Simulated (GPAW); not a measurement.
**TlCl: what the settings do to the optical spectrum**

Aim: to see which settings the spectrum of TlCl depends on, and what each costs. The cell comes from an older database entry, whose edges can differ from later determinations, mostly by under a per cent.

Program: GPAW 26.7.0. Level of theory: DFT, PBE, plane-wave PAW (GPAW data sets), scalar-relativistic, RPA, optical limit. Results are calculated unless marked as measured.

The database entry behind the starting cell differs from later determinations by our own check (0.1 to 0.3 % short, probably kX units), so it need not match the best structure at ambient conditions.

### 1. The starting structure

The structure is cubic, space group Pm-3m (No. 221). Conventional cell: a = 3.834 Å, b = 3.834 Å, c = 3.834 Å, α = 90.00°, β = 90.00°, γ = 90.00°. Nearest to Tl lie 8 Cl at 3.32 Å. Nearest to Cl lie 8 Tl at 3.32 Å. Farther neighbours and most contacts between anions are not listed.

Structure file:

```xyz
2
Lattice="3.8340 0.0000 0.0000 0.0000 3.8340 0.0000 0.0000 0.0000 3.8340" Properties=species:S:1:pos:R:3 pbc="T T T"
Tl    0.0000    0.0000    0.0000
Cl    1.9170    1.9170    1.9170
```

### 2. Bands for the response

The response needs many more empty bands than the density does.

This step: DFT, PBE, plane-wave PAW (GPAW data sets), scalar-relativistic, bands at fixed density (GPAW 26.7.0).

File nscf.py:

```python
from ase.dft.bandgap import bandgap
from gpaw import GPAW, FermiDirac

calc = GPAW('gs.gpw').fixed_density(kpts={'size': (9, 9, 9), 'gamma': True}, nbands=58, convergence={'bands': 52},
                                    occupations=FermiDirac(0.001), txt='nscf.txt')
print('gap (eV)', bandgap(calc, output=None)[0])
print('direct gap (eV)', bandgap(calc, direct=True, output=None)[0])
print('top band over the Fermi level (eV)', min(calc.get_eigenvalues(kpt=k)[51] for k in range(len(calc.get_ibz_k_points()))) - calc.get_fermi_level())
calc.write('full.gpw', mode='all')
```

The run is started by

```console
$ OMP_NUM_THREADS=1 python nscf.py
```

Numbers of over 12 decimals in the logs are rounded to 6 here.

The log of the run:

```text
Diagonalizing LCAO Hamiltonian
Converting LCAO to pw mode
convergence criteria:
- Maximum integral of absolute [eigenst]ate change: 4e-08 eV^2 / valence electron
maximum number of iterations: 150

SCF iterations
|iter     |      energy | eigst |  dens |
|iter:   1||             | +3.86 |       |
|iter:   2||             | +2.61 |       |
|iter:   3||             | +1.55 |       |
[...]
|iter:  12||             | -6.69 |       |
|iter:  13||             | -7.26 |       |
|iter:  14||             | -7.61c|       |
SCF steps: 14
  __  _  _
 | _ |_)|_||  |
 |__||  | ||/\| - 26.7.0

Versions:
  Python: 3.12.14
  ASE:    3.29.0
  Numpy:  2.5.5
  Scipy:  1.18.1
  Libxc:  7.0.0

Input parameters:
  mode=PW(ecut=500.0),
  convergence={'bands': 52},
  gpts=array([20, 20, 20]),
  kpts=MonkhorstPack(size=(9, 9, 9), gamma=True),
  maxiter=150,
  nbands=58,
  occupations=Occupations(name='fermi-dirac', width=0.001, fixmagmom=False),
  parallel={},
  xc=XC(name='PBE')

--- standard output ---
gap (eV) 2.320636
direct gap (eV) 2.320636
top band over the Fermi level (eV) 40.104066
```

It took 52 s on 1 thread of Arm Neoverse V1, shared host; peak memory 0.2 GiB.

Read-outs, printed or worked out from the files:

| Property | Result |
| --- | --- |
| gap on the k-mesh | 2.321 eV |
| direct gap on the mesh | 2.321 eV |

### 3. Dielectric function, RPA

Transitions between filled and empty bands, summed over the zone, give the optical response, so mesh, band count and broadening shape it.

The induced potential is part of this response.

This step: DFT, PBE, plane-wave PAW (GPAW data sets), scalar-relativistic, RPA, optical limit (GPAW 26.7.0).

File df.py:

```python
from gpaw.response.df import DielectricFunction

df = DielectricFunction('full.gpw', frequencies={'type': 'nonlinear', 'domega0': 0.03, 'omega2': 8},
                        ecut=50,
                        eta=0.15,
                        nbands=52,
                        txt='df.txt')
for direction in ['x']:
    df.get_dielectric_function(xc='RPA', direction=direction, filename=f'df_{direction}.csv')
```

The run is started by

```console
$ OMP_NUM_THREADS=1 python df.py
```

The log of the run:

```text
Using integrator: PointIntegrator
NonLinearFrequencyDescriptor(from 0.000 to 58.017 eV, 484 points)
Nonperiodic BCs:  [False False False]
Using integrator: PointIntegrator
NonLinearFrequencyDescriptor(from 0.000 to 58.017 eV, 484 points)
Nonperiodic BCs:  [False False False]

Calculating chi0 body with:
    Ground state adapter containing:
    Number of spins: 1
    Number of kpoints: 729
    Number of irreducible kpoints: 35
    Number of completely occupied states: 10
    Number of partially occupied states: 10

    Linear response parametrization:
    q_c: [0.0, 0.0, 0.0]
[...]
Calculating chi0 optical extensions with:
    Ground state adapter containing:
    Number of spins: 1
    Number of kpoints: 729
    Number of irreducible kpoints: 35
    Number of completely occupied states: 10
    Number of partially occupied states: 10

    Linear response parametrization:
    Number of frequency points: 484
    Planewave cutoff: 50.0
    Number of bands: 52
    Number of planewaves: 33
    Broadening (eta): 0.15
Integrating chi0 head and wings.

Symmetries of q_c:
    Direct symmetries (Uq -> q): 48
    Indirect symmetries (TUq -> q): 0
In total 48 allowed symmetries.

35 groups of equivalent kpoints. 95.198903% reduction.

Integral kind: spectral function wings
```

It took 7 s on 1 thread; peak memory 0.24 GiB.

Read-outs, printed or worked out from the files:

| Item | Value |
| --- | --- |
| electronic dielectric constant ε∞, mean over x, y and z (by symmetry where fewer were run) | 4.989 |
| main peak of Im epsilon, first axis | 5.342 eV |

Values under the direct gap are tails of Lorentzian lines. Table of Im ε, E ∥ x by photon energy; read off at these points:

```csv
photon energy (eV),"Im ε, E ∥ x"
0.00,0
0.50,0.0247
1.00,0.0552
1.50,0.105
2.00,0.254
2.50,0.757
3.00,1.35
3.50,1.73
4.00,4.47
4.50,5.20
5.00,8.98
5.32,9.61
5.50,8.44
6.00,5.62
6.50,3.60
7.00,3.23
7.50,2.52
8.00,2.72
8.50,2.07
9.00,1.12
9.50,1.29
10.00,1.65
10.50,1.88
11.00,1.63
11.50,1.11
12.00,0.844
12.50,1.03
13.00,1.10
13.50,1.29
```

The Im ε, E ∥ x has its highest peak at 5.32 eV. 

### 4. Scissors of 0.4 eV

The gap is opened by hand; the transitions move up and the static response falls.

df.py, as its differences from that of step 3:

```diff
@@ -6,2 +6,3 @@
                         nbands=52,
+                        eshift=0.4,
                         txt='df.txt')
```

The run is started by

```console
$ OMP_NUM_THREADS=1 python df.py
```

The log of the run:

```text
Using integrator: PointIntegrator
NonLinearFrequencyDescriptor(from 0.000 to 58.017 eV, 484 points)
Nonperiodic BCs:  [False False False]
Using integrator: PointIntegrator
NonLinearFrequencyDescriptor(from 0.000 to 58.017 eV, 484 points)
Nonperiodic BCs:  [False False False]

Calculating chi0 body with:
    Ground state adapter containing:
    Number of spins: 1
    Number of kpoints: 729
    Number of irreducible kpoints: 35
    Number of completely occupied states: 10
    Number of partially occupied states: 10

    Linear response parametrization:
    q_c: [0.0, 0.0, 0.0]
[...]
Calculating chi0 optical extensions with:
    Ground state adapter containing:
    Number of spins: 1
    Number of kpoints: 729
    Number of irreducible kpoints: 35
    Number of completely occupied states: 10
    Number of partially occupied states: 10

    Linear response parametrization:
    Number of frequency points: 484
    Planewave cutoff: 50.0
    Number of bands: 52
    Number of planewaves: 33
    Broadening (eta): 0.15
Integrating chi0 head and wings.

Symmetries of q_c:
    Direct symmetries (Uq -> q): 48
    Indirect symmetries (TUq -> q): 0
In total 48 allowed symmetries.

35 groups of equivalent kpoints. 95.198903% reduction.

Integral kind: spectral function wings
```

The job ended after 6.9 s (1 thread; peak memory 0.24 GiB).

Numbers from this step:

| Item | Value |
| --- | --- |
| electronic dielectric constant ε∞, mean over x, y and z (by symmetry where fewer were run) | 4.730 |
| main peak of Im epsilon, first axis | 5.743 eV |

The runs together. Table of Im ε by photon energy; read off at these points:

```csv
photon energy (eV),base run,scissors of 0.4 eV
0.00,0,0
0.50,0.0247,0.0186
1.00,0.0552,0.0404
1.50,0.105,0.0709
2.00,0.254,0.127
2.50,0.757,0.352
3.00,1.35,1.01
3.50,1.73,1.66
4.00,4.47,2.13
4.50,5.20,4.82
5.00,8.98,5.51
5.32,9.61,8.30
5.50,8.44,9.04
5.77,5.62,9.60
6.00,5.62,7.17
6.50,3.60,5.19
7.00,3.23,3.32
7.50,2.52,3.20
8.00,2.72,2.57
8.50,2.07,2.66
9.00,1.12,2.02
9.50,1.29,1.05
10.00,1.65,1.32
10.50,1.88,1.75
11.00,1.63,1.85
11.50,1.11,1.48
12.00,0.844,1.10
12.50,1.03,0.819
13.00,1.10,0.995
13.50,1.29,1.12
```

ε∞ goes from 4.99 to 4.73 and the main peak goes from 5.34 to 5.74 eV, at about the same cost with the bands' step included (this step alone took 6.9 s, against 7 s).

The Im ε (base run) has its highest peak at 5.32 eV. 

### 5. Scissors of 0.8 eV

A scissors shift moves all empty bands up rigidly, as a cheap stand-in for the quasiparticle correction.

df.py, as its differences from that of step 4:

```diff
@@ -6,3 +6,3 @@
                         nbands=52,
-                        eshift=0.4,
+                        eshift=0.8,
                         txt='df.txt')
```

The run is started by

```console
$ OMP_NUM_THREADS=1 python df.py
```

The log of the run:

```text
Using integrator: PointIntegrator
NonLinearFrequencyDescriptor(from 0.000 to 58.017 eV, 484 points)
Nonperiodic BCs:  [False False False]
Using integrator: PointIntegrator
NonLinearFrequencyDescriptor(from 0.000 to 58.017 eV, 484 points)
Nonperiodic BCs:  [False False False]

Calculating chi0 body with:
    Ground state adapter containing:
    Number of spins: 1
    Number of kpoints: 729
    Number of irreducible kpoints: 35
    Number of completely occupied states: 10
    Number of partially occupied states: 10

    Linear response parametrization:
    q_c: [0.0, 0.0, 0.0]
[...]
Calculating chi0 optical extensions with:
    Ground state adapter containing:
    Number of spins: 1
    Number of kpoints: 729
    Number of irreducible kpoints: 35
    Number of completely occupied states: 10
    Number of partially occupied states: 10

    Linear response parametrization:
    Number of frequency points: 484
    Planewave cutoff: 50.0
    Number of bands: 52
    Number of planewaves: 33
    Broadening (eta): 0.15
Integrating chi0 head and wings.

Symmetries of q_c:
    Direct symmetries (Uq -> q): 48
    Indirect symmetries (TUq -> q): 0
In total 48 allowed symmetries.

35 groups of equivalent kpoints. 95.198903% reduction.

Integral kind: spectral function wings
```

Run time: 7.1 s. Hardware: 1 thread; peak memory 0.24 GiB.

Numbers from this step:

* electronic dielectric constant ε∞, mean over x, y and z (by symmetry where fewer were run): 4.507
* main peak of Im epsilon, first axis: 6.142 eV

The runs together. The Im ε by photon energy; read off at these points:

```csv
photon energy (eV),base run,scissors of 0.8 eV
0.00,0,0
0.50,0.0247,0.0145
1.00,0.0552,0.0309
1.50,0.105,0.0521
2.00,0.254,0.0844
2.50,0.757,0.151
3.00,1.35,0.526
3.50,1.73,1.56
4.00,4.47,1.96
4.50,5.20,2.55
5.00,8.98,5.04
5.32,9.61,5.20
5.50,8.44,6.17
6.00,5.62,9.00
6.12,5.06,9.63
6.50,3.60,6.08
7.00,3.23,4.73
7.50,2.52,3.36
8.00,2.72,3.35
8.50,2.07,2.81
9.00,1.12,2.64
9.50,1.29,1.94
10.00,1.65,1.08
10.50,1.88,1.34
11.00,1.63,1.69
11.50,1.11,1.73
12.00,0.844,1.35
12.50,1.03,1.06
13.00,1.10,0.932
13.50,1.29,1.05
```

ε∞ goes from 4.99 to 4.51 and the main peak goes from 5.34 to 6.14 eV, at about the same cost with the bands' step included (this step alone took 7.1 s, against 7 s).

The Im ε (base run) has its highest peak at 5.32 eV. 

### 6. Scissors of 1.2 eV

df.py, as its differences from that of step 5:

```diff
@@ -6,3 +6,3 @@
                         nbands=52,
-                        eshift=0.8,
+                        eshift=1.2,
                         txt='df.txt')
```

The run is started by

```console
$ OMP_NUM_THREADS=1 python df.py
```

The log of the run:

```text
Using integrator: PointIntegrator
NonLinearFrequencyDescriptor(from 0.000 to 58.017 eV, 484 points)
Nonperiodic BCs:  [False False False]
Using integrator: PointIntegrator
NonLinearFrequencyDescriptor(from 0.000 to 58.017 eV, 484 points)
Nonperiodic BCs:  [False False False]

Calculating chi0 body with:
    Ground state adapter containing:
    Number of spins: 1
    Number of kpoints: 729
    Number of irreducible kpoints: 35
    Number of completely occupied states: 10
    Number of partially occupied states: 10

    Linear response parametrization:
    q_c: [0.0, 0.0, 0.0]
[...]
Calculating chi0 optical extensions with:
    Ground state adapter containing:
    Number of spins: 1
    Number of kpoints: 729
    Number of irreducible kpoints: 35
    Number of completely occupied states: 10
    Number of partially occupied states: 10

    Linear response parametrization:
    Number of frequency points: 484
    Planewave cutoff: 50.0
    Number of bands: 52
    Number of planewaves: 33
    Broadening (eta): 0.15
Integrating chi0 head and wings.

Symmetries of q_c:
    Direct symmetries (Uq -> q): 48
    Indirect symmetries (TUq -> q): 0
In total 48 allowed symmetries.

35 groups of equivalent kpoints. 95.198903% reduction.

Integral kind: spectral function wings
```

Run time: 7.2 s. Hardware: 1 thread; peak memory 0.24 GiB.

Read-outs, printed or worked out from the files:

| Item | Value |
| --- | --- |
| electronic dielectric constant ε∞, mean over x, y and z (by symmetry where fewer were run) | 4.313 |
| main peak of Im epsilon, first axis | 6.542 eV |

The runs together. The Im ε by photon energy; read off at these points:

```csv
photon energy (eV),base run,scissors of 1.2 eV
0.00,0,0
0.50,0.0247,0.0116
1.00,0.0552,0.0244
1.50,0.105,0.0401
2.00,0.254,0.0618
2.50,0.757,0.0972
3.00,1.35,0.179
3.50,1.73,0.738
4.00,4.47,1.87
4.50,5.20,1.90
5.00,8.98,2.97
5.32,9.61,4.87
5.50,8.44,5.14
6.00,5.62,6.92
6.50,3.60,9.58
7.00,3.23,5.63
7.50,2.52,4.58
8.00,2.72,3.38
8.50,2.07,3.20
9.00,1.12,3.00
9.50,1.29,2.58
10.00,1.65,1.69
10.50,1.88,1.17
11.00,1.63,1.37
11.50,1.11,1.65
12.00,0.844,1.69
12.50,1.03,1.28
13.00,1.10,0.978
13.50,1.29,1.14
```

ε∞ goes from 4.99 to 4.31 and the main peak goes from 5.34 to 6.54 eV, at about the same cost with the bands' step included (this step alone took 7.2 s, against 7 s).

The Im ε (base run) has its highest peak at 5.32 eV. 

### 7. Scissors of 1.6 eV

df.py, as its differences from that of step 6:

```diff
@@ -6,3 +6,3 @@
                         nbands=52,
-                        eshift=1.2,
+                        eshift=1.6,
                         txt='df.txt')
```

The run is started by

```console
$ OMP_NUM_THREADS=1 python df.py
```

The log of the run:

```text
Using integrator: PointIntegrator
NonLinearFrequencyDescriptor(from 0.000 to 58.017 eV, 484 points)
Nonperiodic BCs:  [False False False]
Using integrator: PointIntegrator
NonLinearFrequencyDescriptor(from 0.000 to 58.017 eV, 484 points)
Nonperiodic BCs:  [False False False]

Calculating chi0 body with:
    Ground state adapter containing:
    Number of spins: 1
    Number of kpoints: 729
    Number of irreducible kpoints: 35
    Number of completely occupied states: 10
    Number of partially occupied states: 10

    Linear response parametrization:
    q_c: [0.0, 0.0, 0.0]
[...]
Calculating chi0 optical extensions with:
    Ground state adapter containing:
    Number of spins: 1
    Number of kpoints: 729
    Number of irreducible kpoints: 35
    Number of completely occupied states: 10
    Number of partially occupied states: 10

    Linear response parametrization:
    Number of frequency points: 484
    Planewave cutoff: 50.0
    Number of bands: 52
    Number of planewaves: 33
    Broadening (eta): 0.15
Integrating chi0 head and wings.

Symmetries of q_c:
    Direct symmetries (Uq -> q): 48
    Indirect symmetries (TUq -> q): 0
In total 48 allowed symmetries.

35 groups of equivalent kpoints. 95.198903% reduction.

Integral kind: spectral function wings
```

It took 7.2 s on 1 thread; peak memory 0.24 GiB.

This step gave:

- electronic dielectric constant ε∞, mean over x, y and z (by symmetry where fewer were run): 4.143
- main peak of Im epsilon, first axis: 6.942 eV

The runs together. Table of Im ε by photon energy; read off at these points:

```csv
photon energy (eV),base run,scissors of 1.6 eV
0.00,0,0
0.50,0.0247,0.00945
1.00,0.0552,0.0197
1.50,0.105,0.0319
2.00,0.254,0.0477
2.50,0.757,0.0707
3.00,1.35,0.111
3.50,1.73,0.216
4.00,4.47,0.764
4.50,5.20,1.52
5.00,8.98,1.76
5.32,9.61,2.62
5.50,8.44,3.74
6.00,5.62,5.37
6.50,3.60,8.08
6.93,3.35,9.68
7.00,3.23,9.49
7.50,2.52,5.82
8.00,2.72,4.29
8.50,2.07,3.42
9.00,1.12,2.83
9.50,1.29,2.92
10.00,1.65,2.32
10.50,1.88,1.38
11.00,1.63,1.27
11.50,1.11,1.50
12.00,0.844,1.80
12.50,1.03,1.71
13.00,1.10,1.20
13.50,1.29,0.919
```

ε∞ goes from 4.99 to 4.14 and the main peak goes from 5.34 to 6.94 eV, at about the same cost with the bands' step included (this step alone took 7.2 s, against 7 s).

The Im ε (base run) has its highest peak at 5.32 eV. 

### 8. Scissors of 2 eV

df.py, as its differences from that of step 7:

```diff
@@ -6,3 +6,3 @@
                         nbands=52,
-                        eshift=1.6,
+                        eshift=2.0,
                         txt='df.txt')
```

The run is started by

```console
$ OMP_NUM_THREADS=1 python df.py
```

The log of the run:

```text
Using integrator: PointIntegrator
NonLinearFrequencyDescriptor(from 0.000 to 58.017 eV, 484 points)
Nonperiodic BCs:  [False False False]
Using integrator: PointIntegrator
NonLinearFrequencyDescriptor(from 0.000 to 58.017 eV, 484 points)
Nonperiodic BCs:  [False False False]

Calculating chi0 body with:
    Ground state adapter containing:
    Number of spins: 1
    Number of kpoints: 729
    Number of irreducible kpoints: 35
    Number of completely occupied states: 10
    Number of partially occupied states: 10

    Linear response parametrization:
    q_c: [0.0, 0.0, 0.0]
[...]
Calculating chi0 optical extensions with:
    Ground state adapter containing:
    Number of spins: 1
    Number of kpoints: 729
    Number of irreducible kpoints: 35
    Number of completely occupied states: 10
    Number of partially occupied states: 10

    Linear response parametrization:
    Number of frequency points: 484
    Planewave cutoff: 50.0
    Number of bands: 52
    Number of planewaves: 33
    Broadening (eta): 0.15
Integrating chi0 head and wings.

Symmetries of q_c:
    Direct symmetries (Uq -> q): 48
    Indirect symmetries (TUq -> q): 0
In total 48 allowed symmetries.

35 groups of equivalent kpoints. 95.198903% reduction.

Integral kind: spectral function wings
```

The job ended after 7.3 s (1 thread; peak memory 0.24 GiB).

Numbers from this step:

```
electronic dielectric constant ε∞, mean over x, y and z (by symmetry where fewer were run) : 3.991
main peak of Im epsilon, first axis                                                        : 7.343 eV
```

The runs together. Im ε against photon energy; read off at these points:

```csv
photon energy (eV),base run,scissors of 2 eV
0.00,0,0
0.50,0.0247,0.00784
1.00,0.0552,0.0163
1.50,0.105,0.0260
2.00,0.254,0.0380
2.50,0.757,0.0544
3.00,1.35,0.0792
3.50,1.73,0.125
4.00,4.47,0.272
4.50,5.20,0.781
5.00,8.98,1.38
5.32,9.61,1.87
5.50,8.44,1.76
6.00,5.62,4.50
6.50,3.60,5.23
7.00,3.23,9.02
7.32,3.10,9.66
7.50,2.52,8.52
8.00,2.72,5.68
8.50,2.07,3.67
9.00,1.12,3.27
9.50,1.29,2.57
10.00,1.65,2.76
10.50,1.88,2.11
11.00,1.63,1.17
11.50,1.11,1.32
12.00,0.844,1.68
12.50,1.03,1.91
13.00,1.10,1.67
13.50,1.29,1.14
```

ε∞ goes from 4.99 to 3.99 and the main peak goes from 5.34 to 7.34 eV, at about the same cost with the bands' step included (this step alone took 7.3 s, against 7 s).

The Im ε (base run) has its highest peak at 5.32 eV. 

### 9. The ladder

Times include the step that made the bands; memory is that of the last step alone.

Times are for 1 thread of Arm Neoverse V1, shared host. The series side by side:

```csv
no.,run,"electronic dielectric constant ε∞, mean over x, y and z (by symmetry where fewer were run)","main peak of Im epsilon, first axis (eV)",time,memory (GiB)
1,"dielectric function, RPA",4.989,5.342,59 s,0.24
2,scissors of 0.4 eV,4.730,5.743,59 s,0.24
3,scissors of 0.8 eV,4.507,6.142,59 s,0.24
4,scissors of 1.2 eV,4.313,6.542,59 s,0.24
5,scissors of 1.6 eV,4.143,6.942,59 s,0.24
6,scissors of 2 eV,3.991,7.343,59 s,0.24
```

### 10. Results

| Quantity | Value |
| --- | --- |
| electronic dielectric constant ε∞, mean over x, y and z (by symmetry where fewer were run) (RPA) | 4.99 |
| main peak of Im epsilon, first axis | 5.34 eV |

In words: ε∞ moves most in “scissors of 2 eV” (-20 %), “scissors of 1.6 eV” (-17 %) and “scissors of 1.2 eV” (-14 %). On the mesh the gap is 2.32 eV and the least direct gap 2.32 eV. Across the runs of step 9 the electronic dielectric constant ε∞, mean over x, y and z (by symmetry where fewer were run) runs from 3.99 (scissors of 2 eV) to 4.99 (dielectric function, RPA). Excitons and phonon-assisted transitions are missing; PBE gaps are as a rule too small, which pulls the onset down and ε∞ up, while the missing spin-orbit coupling works the other way with such heavy atoms. Spin-orbit coupling is left out although heavy atoms are present. The sum runs over mesh points, so small or evenly spaced maxima can still be ripples of the mesh.

[Machine, clock and banner lines and Python warnings are left out of the logs.]

[Logs are printed without paths, hosts, clocks, repeated set-up lines and the standing remarks that a program may print on its own settings, such as how far it seeks lower states.]

[Hosts, paths, dates, database ids (printed as entryN), source tags and the programs' standing remarks are cut or masked in the printed files.]
